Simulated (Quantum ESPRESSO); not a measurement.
Entries from a set of simulations; values are calculated unless marked as measured.

**HfO2 (Fm-3m): what a setting does to the phonons**

It takes space group Fm-3m (No. 225, cubic). The conventional cell has a = 4.962 Å, b = 4.962 Å, c = 4.962 Å, α = 90.00°, β = 90.00°, γ = 90.00°. Nearest to Hf lie 8 O at 2.15 Å. Nearest to O lie 4 Hf at 2.15 Å. Farther neighbours and most contacts between anions are not listed.

* method: DFT LDA, scalar-relativistic, plane waves, PseudoDojo norm-conserving pseudopotentials
* program: Quantum ESPRESSO 7.5
* settings of one run: cutoff 92 Ry, 8×8×8 k-mesh, fixed occupations, response threshold 1.00e-18, field response on, q point (0, 0, 0)
* notes: These are harmonic frequencies at zero temperature: anharmonic shifts and linewidths and thermal expansion are left out. Spin-orbit coupling is left out, which can matter for the heavy elements here.
* space group after relaxation: Fm-3m
* volume per atom: 10.2 Å³
* gap on the k-mesh: 3.80 eV
* highest optical zone-centre mode (no LO-TO term): 611.5 cm⁻¹
* lowest optical zone-centre mode: 258.8 cm⁻¹
* highest mode moved by the LO-TO term: 645.2 cm⁻¹
* mean high-frequency dielectric constant: 5.23
* largest Born charge in size (third of the trace): 5.55 e
* mean static dielectric constant: 32.5
* imaginary optical modes at the zone centre (no q mesh in this session): none
* shift between the two tightest values of k divisions: 0.0100 cm⁻¹

The step to the tightest k divisions moves no mode (acoustic ones at Γ apart) by more than 0.05 cm⁻¹, and from k divisions 4 on these modes hold within 1 cm⁻¹ of the tightest run. Over the series in k divisions the highest listed mode runs from 611.3 to 611.6 cm⁻¹ and the CPU time spans a factor of 16.

Wall times in the study that this comes from, which may hold more runs than are used here (LDA, HfO2, 3 atoms), on shared hosts:

| program | run | k-mesh | cutoff | hardware | runs | wall time |
| --- | --- | --- | --- | --- | --- | --- |
| Quantum ESPRESSO's pw.x | SCF | 4×4×4 to 16×16×16 | 92 Ry | 8 MPI ranks of Arm Neoverse V1 | 8 | 3.5 to 47 s each |
| Quantum ESPRESSO's pw.x | cell relaxation | 8×8×8 | 110 Ry | 8 MPI ranks of Arm Neoverse V1 | 1 | 44 s |
| Quantum ESPRESSO's ph.x | phonons by linear response | 8×8×8 to 16×16×16 | 92 Ry | 8 MPI ranks of Arm Neoverse V1 | 6 | 2.6 to 12 min each |
| Quantum ESPRESSO's dynmat.x | zone-centre modes, IR and Raman | 8×8×8 | 92 Ry | 1 thread of Arm Neoverse V1 | 2 | 0.45 s each |
| Quantum ESPRESSO's ph.x | phonons by linear response (altered settings) | 4×4×4 to 6×6×6 | 92 Ry | 8 MPI ranks of Arm Neoverse V1 | 2 | 45 to 81 s each |

Each time is that of one step. Some steps read the files of earlier runs, which need not all be listed here.

[Hosts, paths, dates, database ids (printed as entryN), source tags and the programs' standing remarks are cut or masked in the printed files.]
